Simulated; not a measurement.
## What other settings do to the phonons of WC (Fm-3m)

Which inputs matter for the phonons of WC (Fm-3m), and which break the run?

Method: DFT PBEsol, scalar-relativistic, plane waves, PAW.

## Step 1: Starting point

Symmetry: Fm-3m, No. 225, cubic system. Conventional cell: a = 4.345 Å, b = 4.345 Å, c = 4.345 Å, α = 90.00°, β = 90.00°, γ = 90.00°. Nearest to W lie 6 C at 2.17 Å. Nearest to C lie 6 W at 2.17 Å. Farther neighbours are not listed.

## Step 2: Zone-centre response

The cell comes from relaxations at this level that are not shown. The zone centre comes first: it holds the modes that light can see, as far as symmetry allows. No field response is asked, since the mesh shows no gap.

Contents of input.yaml:

```yaml
crystal:
  lattice:
    - [0.0, 2.1726318679, 2.1726318679]
    - [2.1726318679, 0.0, 2.1726318679]
    - [2.1726318679, 2.1726318679, 0.0]
  atoms:
    - { symbol: W, position: [0.0, 0.0, 0.0] }
    - { symbol: C, position: [0.5, 0.5, 0.5] }
kpoints:
  mp_grid: { grid: [16, 16, 16] }
hamiltonian:
  xc: pbesol
scf:
  occupations: { method: methfessel_paxton, width: 0.15 }
output:
  eigenvalues: true
phonons:
  method: dfpt
```

The run is started by

```
dft run input.yaml --threads 4 --pin off --max-ram 7168MiB --backend cpu --events-out ev --progress --plain --runs-dir out
```

Numbers of over 12 decimals in the logs are rounded to 6 here.

What it wrote:

```text
Engine: dft, aarch64-unknown-linux-gnu
Pseudopotentials: kind: paw
Pseudopotential: W, paw, valence charge 14, recommended cutoff 420 eV (normal), W.paw
Pseudopotential: C, paw, valence charge 4, recommended cutoff 420 eV (normal), C.paw
Functional definition: PBEsol
  exchange = pbesol_x
  correlation = pbesol_c
Crystal: 2 atoms, lattice volume = 20.511 Å³
Basis set: ecut = 420 eV, 411 PW (Γ), exchange–correlation on 48×48×48 points (8 copies of the dense FFT grid, shifted against one another)
Bands: 13, of which v1, the nominal top of the filled ones, is band 9 counted from 1 (8 counted from 0)
Symmetry: 48 space group operations
k-points: 349 of 4096 (irreducible under 8 space group operations, time reversal used)
Non-local potential: W, projectors of the file, l = 0: 3, l = 1: 2, l = 2: 2, l = 3: 1
Non-local potential: C, projectors of the file, l = 0: 2, l = 1: 2, l = 2: 1
PAW form: soft (Blöchl's): semilocal exchange-correlation on the pseudo side does not see the compensation charge
PAW frozen core: W, regenerated for the run's functional, and the local potential with it (the file was generated under x = pbe(κ = 0.804, μ = 0.219515), c = pbe(β = 0.066725))
PAW frozen core: C, regenerated for the run's functional, and the local potential with it (the file was generated under x = pbe(κ = 0.804, μ = 0.219515), c = pbe(β = 0.066725))
PAW one-centre angular grid: W, 590 points (default); XC on 64 Gauss nodes
PAW one-centre angular grid: C, 110 points (default); XC on 64 Gauss nodes
Initial density: superposition of atomic densities (neutral atoms: chi_scale 0, normalization atom), corrected by the library's trained network
Initial wavefunctions: pseudopotential atomic-orbital guess
Functional: x = pbesol(κ = 0.804, μ = 0.123457), c = pbesol(β = 0.046)
SCF iter   1: F=—  HF=-10502.827429 eV  |F-HF|=—  |Δ(HF+E_count)|=         —  Δρ=6.87e-3  dr2=8.32e-3  ethr=1.77e-3  ⟨swp⟩=5.0  Hψ=49198  notcnv=0  defer=236
automatic band count: the SCF goes on with 17 bands, as 13 were too few: the levels above may hold too much charge
preconditioner: auto → none  [metal: Δε(μ)=0.033 eV  Ē_g=14.872 eV  σ=0.150 eV  W_gap=0.18  n_scr=8 (ndim 8)  ℏωp=25.9 eV  f_vac=0.000  D(μ)=1.10/eV (n_scr^D=14)  sad-step TF]
SCF iter   2: F=—  HF=-10502.826428 eV  |F-HF|=—  |Δ(HF+E_count)|=   1.00e-3  S|Δr|=    0.00e0  Δρ=4.49e-3  dr2=3.92e-3  ethr=4.62e-5  ⟨swp⟩=1.0  Hψ=8725  notcnv=0  defer=242
SCF iter   3: F=—  HF=-10502.825626 eV  |F-HF|=—  |Δ(HF+E_count)|=   8.02e-4  S|Δr|=    0.00e0  Δρ=5.26e-4  dr2=3.97e-5  ethr=2.18e-5  ⟨swp⟩=1.9  Hψ=6069  notcnv=0  defer=242
SCF iter   4: F=—  HF=-10502.825610 eV  |F-HF|=—  |Δ(HF+E_count)|=   1.67e-5  S|Δr|=    0.00e0  Δρ=1.11e-4  dr2=1.61e-6  ethr=2.21e-7  ⟨swp⟩=2.5  Hψ=7760  notcnv=0  defer=242
SCF iter   5: F=—  HF=-10502.825610 eV  |F-HF|=—  |Δ(HF+E_count)|=   6.41e-7  S|Δr|=    0.00e0  Δρ=1.66e-5  dr2=3.90e-8  ethr=8.96e-9  ⟨swp⟩=2.1  Hψ=6382  notcnv=0  defer=242
SCF iter   6: F=—  HF=-10502.825610 eV  |F-HF|=—  |Δ(HF+E_count)|=   1.38e-8  S|Δr|=    0.00e0  Δρ=1.77e-6  dr2=1.81e-10  ethr=2.17e-10  ⟨swp⟩=2.4  Hψ=7552  notcnv=0  defer=242
SCF iter   7: F=-10502.825610 eV  HF=-10502.825610 eV  |F-HF|=9.09e-12  |Δ(HF+E_count)|=  2.36e-11  S|Δr|=    0.00e0  Δρ=2.71e-7  dr2=7.04e-12  ethr=1.00e-12  ⟨swp⟩=10.0  Hψ=28566  notcnv=0
SCF 1 converged in 7 iterations: F = -10502.825610 eV  dr2 = 7.04e-12
  greatest PAW one-centre occupation: 1.000 electrons in one spin orbital (limit 2), on the W atom at site 0 (counted from 0), in its partial waves of l = 0
DFPT response loops at Γ: preconditioner auto → Kerker (q_TF=auto, 2.670 Å⁻¹) (partly filled bands, converged f_vac=0.000); β = 1.00, the filter's whole step (`scf.mixing.beta` (0.50) is not read by the response loops under this deck's `scf.mixing.preconditioner`; to damp them name `kerker` or `kerker_dos`, under which they read `scf.mixing.beta`, and type it under 1.00, their step now; both keys bind the ground state too); Broyden in place of MSR1
SCF converged after 7 iterations
Stability not checked: this state was not tested for a lower state beside it, because cold or Methfessel-Paxton smearing, or corrected tetrahedra, fill the levels in a way that the test cannot read (fill_not_monotonic; see scf.lower_state_search)
Free energy (F): -10502.825610 eV
Harris-Foulkes:  -10502.825610 eV  (|F-HF|=9.09e-12)
Internal energy: -10502.825172 eV  (E = F + TS)
E sigma→0 (E₀):  -10502.825501 eV
Entropy (-TS):   -0.000438 eV (-0.219 meV/atom)
Fermi energy:    22.342013 eV
--- Per-component energies (eV) ---
  E_band       = -53.093945
  E_kinetic    = 543.317320
  E_local      = -642.343219  (includes V_loc(G=0)·N_el)
  E_nonlocal   = 29.087338
  E_hartree    = 225.334939
  E_xc         = -314.546214
  E_vxc        = -300.088453  (∫ρ·V_xc dr)
  E_paw        = -8531.162795  (= ΣΔE_a)
  E_vpaw       = -133.736773  (= ΣTr[D̂ρ^β])
  E_aug_tail   = -0.000070  (compensation charges beyond the density's cutoff)
  E_ewald      = -1812.755362
  E_core_change = 0.242893  (= ΣΔE_core)
  E_smearing   = -0.000438  (= −TS)
  E_closure    = 0.000000  (closes the sum)
  Σ components = -10502.825610   (vs F -10502.825610, Δ=0.00e0)
--- Band table (eV; the first three rows and the last of 349) ---
  k-point 0: bands = [... 5 lower, 19.4296, 19.4296, 19.4296, 21.2272, 21.2272, 21.2272, 21.2989, 21.2989, ... 4 higher]
  k-point 1: bands = [... 5 lower, 19.0203, 19.3434, 19.3434, 20.2416, 20.2416, 21.4101, 22.5940, 22.5940, ... 4 higher]
  k-point 2: bands = [... 5 lower, 18.1237, 18.6345, 18.6345, 20.1523, 20.1523, 21.7111, 24.0506, 24.0506, ... 4 higher]
  k-point 348: bands = [... 5 lower, 15.8301, 16.1065, 16.1065, 22.8087, 22.8087, 24.6969, 25.9143, 27.4806, ... 4 higher]
--- Phonons (Γ-DFPT): 2 representative perturbations + reference, on 349 of 4096 k-points (Σ response iterations 6) ---
  k mesh reduced under 8 symmetry operations, with k and −k counted as one. Each operation leaves every solved perturbation unchanged. A smaller set is not used because it would not reduce the number of displacements times k-points to solve
  ASR residual: 1.393e-4 → 0.000e0 eV/Å²; symmetrization residual: 5.670e-7 eV/Å²
  ASR residual per site (eV/Å²): 5.34e-5 1.39e-4
  Γ frequencies (cm⁻¹): 0.00 0.00 0.00 413.03 413.03 413.03
  non-analytic LO–TO correction: not included (Born effective charges unavailable; polar crystals: no LO–TO splitting at Γ)
```

Elapsed: 8.2 s, on 4 threads of Arm Neoverse V2, shared host; peak memory 0.57 GiB.

The column dr2 measures how far the density is from self-consistency, as an energy; F and HF (Harris–Foulkes) agree once it is small.

Numbers from this step:

| Item | Value |
| --- | --- |
| volume per atom | 10.26 Å³ |
| gap on the k-mesh | 0 eV |
| sum-rule residual before enforcement | 1.39e-4 eV/Å² |
| point group | m-3m |
| highest optical mode at the zone centre (no LO-TO term) | 413.0 cm⁻¹ |
| lowest optical zone-centre mode | 413.0 cm⁻¹ |

Patterns of degenerate modes are one choice out of their space. Modes at Γ, with each element's share of the kinetic energy:

| mode | frequency (cm⁻¹) | symmetry | W % | C % |
| --- | --- | --- | --- | --- |
| 1 | 0.0 | acoustic | 94 | 6 |
| 2 | 0.0 | acoustic | 94 | 6 |
| 3 | 0.0 | acoustic | 94 | 6 |
| 4 | 413.0 | T1u | 6 | 94 |
| 5 | 413.0 | T1u | 6 | 94 |
| 6 | 413.0 | T1u | 6 | 94 |

Displacements in mode 5 (413.0 cm⁻¹), the largest set to 1:
```
W1   0.00 -0.07  0.00
C2   0.00  1.00  0.00
```

Before it was imposed, the acoustic sum rule was missed by 1.4e-4 eV/Å². Small misses are needed for a sound result but don't prove that mesh and cutoff are converged. The lowest optical mode is real, 413 cm⁻¹.

## Step 3: Phonons on a q mesh

Stability and thermal properties need the whole zone. Linear response on a 4×4×4 q mesh gives force constants as far as a supercell of that size would.

input.yaml: that of step 2 with these lines changed.

```diff
@@ -18 +18,8 @@
   method: dfpt
+  qmesh: [4, 4, 4]
+  temperatures: { t_max: 1000, t_step: 50 }
+  qpath:
+    path:
+      - [[0.0, 0.0, 0.0], [0.5, 0.0, 0.5], [0.625, 0.25, 0.625]]
+      - [[0.375, 0.375, 0.75], [0.0, 0.0, 0.0], [0.5, 0.5, 0.5], [0.5, 0.25, 0.75], [0.5, 0.0, 0.5]]
+    npoints: 10
```

What it wrote:

```text
[...]
Crystal: 2 atoms, lattice volume = 20.511 Å³
Basis set: ecut = 420 eV, 411 PW (Γ), exchange–correlation on 48×48×48 points (8 copies of the dense FFT grid, shifted against one another)
Bands: 13, of which v1, the nominal top of the filled ones, is band 9 counted from 1 (8 counted from 0)
Symmetry: 48 space group operations
k-points: 145 of 4096
[...]
SCF iter   1: F=—  HF=-10502.827463 eV  |F-HF|=—  |Δ(HF+E_count)|=         —  Δρ=6.88e-3  dr2=8.35e-3  ethr=1.77e-3  ⟨swp⟩=5.0  Hψ=20476  notcnv=0  defer=95
[...]
SCF iter   7: F=-10502.825610 eV  HF=-10502.825610 eV  |F-HF|=3.64e-12  |Δ(HF+E_count)|=  1.27e-11  S|Δr|=    0.00e0  Δρ=2.53e-7  dr2=5.76e-12  ethr=1.00e-12  ⟨swp⟩=9.9  Hψ=11865  notcnv=0
SCF 1 converged in 7 iterations: F = -10502.825610 eV  dr2 = 5.76e-12
[...]
iter 1 solved again at ethr=3.04e-8 eV; its pass at ethr=3.10e-3 eV (dr2=5.46e-6 eV) is discarded
SCF iter   1: F=—  HF=-10502.825610 eV  |F-HF|=—  |Δ(HF+E_count)|=         —  Δρ=3.54e-7  dr2=1.72e-11  ethr=3.04e-8  ⟨swp⟩=3.3  Hψ=14706  notcnv=0
eigensolver tolerance schedule: the retry pair's looser diagonalisation over-reported the residual by 317266.44 of it (diagonalisation noise at an unbounded share of the residual, at the tolerance the schedule requests for it); recorded, not acted on — ethr = c·dr2/N_el stays at c = 1.0e-1
[...]
SCF iter   2: F=—  HF=-10502.825610 eV  |F-HF|=—  |Δ(HF+E_count)|=   1.01e-7  S|Δr|=    0.00e0  Δρ=2.84e-7  dr2=1.43e-11  ethr=1.00e-12  ⟨swp⟩=3.6  Hψ=4545  notcnv=0
SCF iter   3: F=-10502.825610 eV  HF=-10502.825610 eV  |F-HF|=0.00e0  |Δ(HF+E_count)|=  3.64e-12  S|Δr|=    0.00e0  Δρ=1.87e-7  dr2=5.64e-12  ethr=1.00e-12  ⟨swp⟩=1.2  Hψ=4715  notcnv=0
SCF 2 converged in 3 iterations: F = -10502.825610 eV  dr2 = 5.64e-12
phonons: the bands overlap, so this run is a metal and interpolates without the dipole-dipole term. If the crystal is really an insulator or semiconductor, its LO-TO splitting is missing
NSCF: frozen V_eff on 145 k-points
[...]
DFPT response loops at q = (0, 0, 0) (fractional): preconditioner auto → Kerker (q_TF=auto, 2.670 Å⁻¹) (partly filled bands, converged f_vac=0.000); β = 1.00, the filter's whole step (`scf.mixing.beta` (0.50) is not read by the response loops under this deck's `scf.mixing.preconditioner`; to damp them name `kerker` or `kerker_dos`, under which they read `scf.mixing.beta`, and type it under 1.00, their step now; both keys bind the ground state too); Broyden in place of MSR1
[...]
SCF converged after 7 iterations
[...]
Free energy (F): -10502.825610 eV
[...]
Internal energy: -10502.825172 eV  (E = F + TS)
E sigma→0 (E₀):  -10502.825501 eV
Entropy (-TS):   -0.000438 eV (-0.219 meV/atom)
Fermi energy:    22.342013 eV
[...]
--- Band table (eV; the first three rows and the last of 145) ---
  k-point 0: bands = [... 5 lower, 19.4296, 19.4296, 19.4296, 21.2272, 21.2272, 21.2272, 21.2989, 21.2989, ... 4 higher]
  k-point 1: bands = [... 5 lower, 19.0203, 19.3434, 19.3434, 20.2416, 20.2416, 21.4101, 22.5940, 22.5940, ... 4 higher]
  k-point 2: bands = [... 5 lower, 18.1237, 18.6345, 18.6345, 20.1523, 20.1523, 21.7111, 24.0506, 24.0506, ... 4 higher]
  k-point 144: bands = [... 5 lower, 15.8301, 16.1065, 16.1065, 22.8087, 22.8087, 24.6969, 25.9143, 27.4806, ... 4 higher]
--- Phonons (Γ-DFPT): 2 representative perturbations + reference (Σ response iterations 6) ---
  ASR residual: 1.255e-4 → 0.000e0 eV/Å²; symmetrization residual: 4.640e-8 eV/Å²
  ASR residual per site (eV/Å²): 5.62e-5 1.25e-4
  Γ frequencies (cm⁻¹): 0.00 0.00 0.00 413.03 413.03 413.03
--- Phonons (arbitrary-q DFPT): 8 irreducible q on the 4×4×4 mesh ---
  q = [0.0000, 0.0000, 0.0000] (star 1, of the zone-centre solve; hermiticity 1.31e-8, symmetrization 1.01e-13): -0.00 -0.00 0.00 413.03 413.03 413.03
  q = [0.0000, 0.0000, 0.2500] (star 8, 2 solved perturbations on 2176 of 4096 k-point pairs; hermiticity 8.18e-8, symmetrization 7.41e-14): 62.95 62.95 135.35 549.33 549.33 620.15
[...]
q = [0.0000, 0.2500, 0.2500] (star 6, 4 solved perturbations in 3616 linear systems a pass and spin channel, the states on 1160 of 4096 k-point pairs; hermiticity 1.07e-7, symmetrization 6.30e-14): 65.97 65.97 99.74 484.61 484.61 656.64
[...]
sum rule: each row above includes the acoustic sum rule's correction from the zone centre's row sums; it moved no ω² by more than (1.69 cm⁻¹)²
  mesh force constants: q→R imaginary residual 6.26e-18; ASR residual 1.255e-4 → 0.000e0 eV/Å²; symmetrization residual 7.994e-15 eV/Å²
  interpolated dispersion: 62 rows × 6 modes
  density of states and harmonic sums: on the 24×24×24 q-mesh, interpolated from the force constants of a 4×4×4 supercell (no non-analytic term)
  largest difference from the sums on the solved wave vectors: F 2.63e-2 eV, S 2.93e-5 and C_V 5.85e-6 eV/K
  zero-point energy: 0.120873 eV/cell   skipped modes (ω ≤ 0): 269, of them read as no rigid motion or as one in doubt: 266 (6.908e-1 modes/cell left out, lowest -153.87 cm⁻¹)   left out of the sums: 1.15e-1 of the cell's modes: C_V's classical limit lies that fraction below 3 k_B per atom; for a crystal, a wire or a layer, F and S can be off by more, and a phonons.interpolated_qmesh denser along its periods is the remedy for the sampling
```

It took 3.9 min on 4 threads; peak memory 3.1 GiB; 15 min of CPU time.

This step gave:

```yaml
sum_rule_residual_before_enforcement: 1.25e-4 eV/Å²
lowest_frequency_on_the_path: -153.9 cm⁻¹
highest_frequency_on_the_path_or_at_a_solved_wavevector: 690.0 cm⁻¹
lowest_mode_on_the_q_mesh_acoustic_modes_at_gamma_apart: -153.9 cm⁻¹
```

Frequencies (cm⁻¹) solved at each irreducible wavevector; negative means imaginary. Frequencies by wavevector, by row:

| q in reciprocal lattice units | star | mode 1 | mode 2 | mode 3 | mode 4 | mode 5 | mode 6 |
| --- | --- | --- | --- | --- | --- | --- | --- |
| 0 0 0 | 1 | 0 | 0 | 0 | 413 | 413 | 413 |
| 0 0 0.25 | 8 | 63 | 63 | 135.3 | 549.3 | 549.3 | 620.1 |
| 0 0 -0.5 | 4 | 51.8 | 51.8 | 137.5 | 619.6 | 619.6 | 690 |
| 0 0.25 0.25 | 6 | 66 | 66 | 99.7 | 484.6 | 484.6 | 656.6 |
| 0 0.25 -0.5 | 24 | -37.8 | 20.9 | 51.6 | 582.3 | 603.7 | 640.1 |
| 0 0.25 -0.25 | 12 | 60.2 | 74 | 133.9 | 512.5 | 644.7 | 677.3 |
| 0 -0.5 -0.5 | 3 | -153.9 | 51.1 | 51.1 | 536 | 554.9 | 554.9 |
| 0.25 -0.5 -0.25 | 6 | -96 | -96 | 118.8 | 568.7 | 568.7 | 656.8 |

Symmetry leaves 8 wavevectors to solve. The lowest mode among them, the acoustic zeros apart, lies at q = (0, -0.5, -0.5) and is imaginary, 153.9i cm⁻¹, so the energy falls along it.

## Step 4: Test: SCF threshold 0.001 eV

The change under test: SCF threshold 0.001 eV. Left out, the threshold of a response run is 1e-10 eV or tighter, since second derivatives need a tighter ground state than energies do; the typed value is looser. Against the base run the input also has a 2×2×2 q mesh and a cap on SCF iterations.

input.yaml: that of step 3 with these lines changed.

```diff
@@ -14,2 +14,4 @@
   occupations: { method: methfessel_paxton, width: 0.15 }
+  max_iter: 70
+  convergence: { dr2_threshold: 0.001 }
 output:
@@ -18,3 +20,3 @@
   method: dfpt
-  qmesh: [4, 4, 4]
+  qmesh: [2, 2, 2]
   temperatures: { t_max: 1000, t_step: 50 }
```

What it wrote:

```text
[...]
Crystal: 2 atoms, lattice volume = 20.511 Å³
Basis set: ecut = 420 eV, 411 PW (Γ), exchange–correlation on 48×48×48 points (8 copies of the dense FFT grid, shifted against one another)
Bands: 13, of which v1, the nominal top of the filled ones, is band 9 counted from 1 (8 counted from 0)
Symmetry: 48 space group operations
k-points: 145 of 4096
[...]
SCF iter   1: F=—  HF=-10502.827461 eV  |F-HF|=—  |Δ(HF+E_count)|=         —  Δρ=6.88e-3  dr2=8.35e-3  ethr=1.77e-3  ⟨swp⟩=5.0  Hψ=20476  notcnv=0  defer=95
[...]
SCF iter   5: F=-10502.825610 eV  HF=-10502.825610 eV  |F-HF|=3.00e-8  |Δ(HF+E_count)|=   6.10e-8  S|Δr|=    0.00e0  Δρ=1.66e-5  dr2=4.27e-8  ethr=9.07e-9  ⟨swp⟩=9.5  Hψ=14756  notcnv=0
SCF 1 converged in 5 iterations: F = -10502.825610 eV  dr2 = 4.27e-8
[...]
SCF iter   2: F=-10502.825610 eV  HF=-10502.825610 eV  |F-HF|=4.34e-9  |Δ(HF+E_count)|=   7.92e-9  S|Δr|=    0.00e0  Δρ=6.31e-6  dr2=6.36e-9  ethr=2.28e-10  ⟨swp⟩=4.6  Hψ=5976  notcnv=0
SCF 2 converged in 2 iterations: F = -10502.825610 eV  dr2 = 6.36e-9
[...]
SCF converged after 5 iterations
[...]
Free energy (F): -10502.825610 eV
[...]
Internal energy: -10502.825172 eV  (E = F + TS)
E sigma→0 (E₀):  -10502.825501 eV
Entropy (-TS):   -0.000438 eV (-0.219 meV/atom)
Fermi energy:    22.341970 eV
[...]
--- Band table (eV; the first three rows and the last of 145) ---
  k-point 0: bands = [... 5 lower, 19.4296, 19.4296, 19.4296, 21.2270, 21.2270, 21.2270, 21.2988, 21.2988, ... 4 higher]
  k-point 1: bands = [... 5 lower, 19.0203, 19.3433, 19.3433, 20.2415, 20.2415, 21.4099, 22.5938, 22.5938, ... 4 higher]
  k-point 2: bands = [... 5 lower, 18.1237, 18.6344, 18.6344, 20.1522, 20.1522, 21.7110, 24.0505, 24.0505, ... 4 higher]
  k-point 144: bands = [... 5 lower, 15.8300, 16.1065, 16.1065, 22.8086, 22.8086, 24.6969, 25.9143, 27.4805, ... 4 higher]
[...]
ASR residual: 6.825e-3 → 0.000e0 eV/Å²; symmetrization residual: 6.634e-8 eV/Å²
  ASR residual per site (eV/Å²): 4.83e-3 6.83e-3
  Γ frequencies (cm⁻¹): 0.00 0.00 0.00 413.02 413.02 413.02
--- Phonons (arbitrary-q DFPT): 3 irreducible q on the 2×2×2 mesh ---
[...]
interpolated dispersion: 62 rows × 6 modes
[...]
```

Elapsed: 31 s, on 4 threads; peak memory 1.1 GiB.

Numbers from this step:

```yaml
sum_rule_residual_before_enforcement: 0.006825 eV/Å²
```

Frequencies (cm⁻¹) solved at each irreducible wavevector; negative means imaginary. Frequencies by wavevector, by row:

| q in reciprocal lattice units | star | mode 1 | mode 2 | mode 3 | mode 4 | mode 5 | mode 6 |
| --- | --- | --- | --- | --- | --- | --- | --- |
| 0 0 0 | 1 | 0 | 0 | 0 | 413 | 413 | 413 |
| 0 0 -0.5 | 4 | 51.8 | 51.8 | 137.5 | 619.6 | 619.6 | 690 |
| 0 -0.5 -0.5 | 3 | -153.9 | 51.1 | 51.1 | 536 | 554.9 | 554.9 |

Patterns of degenerate modes are one choice out of their space. The modes at Γ (shares of kinetic energy by element, %):

(Unchanged from step 2.)

With SCF threshold 0.001 eV the modes at Γ move by less than 0.1 cm⁻¹. The program converged the ground state far past the typed threshold, as a response run does, so the frequencies hardly move; the sum-rule residuals can still show it.

(Part 1 of 2 ends here.)

[Logs are printed without paths, hosts, clocks, repeated set-up lines and the standing remarks that a program may print on its own settings, such as how far it seeks lower states.]

[Hosts, paths, dates, database ids (printed as entryN), source tags and the programs' standing remarks are cut or masked in the printed files.]
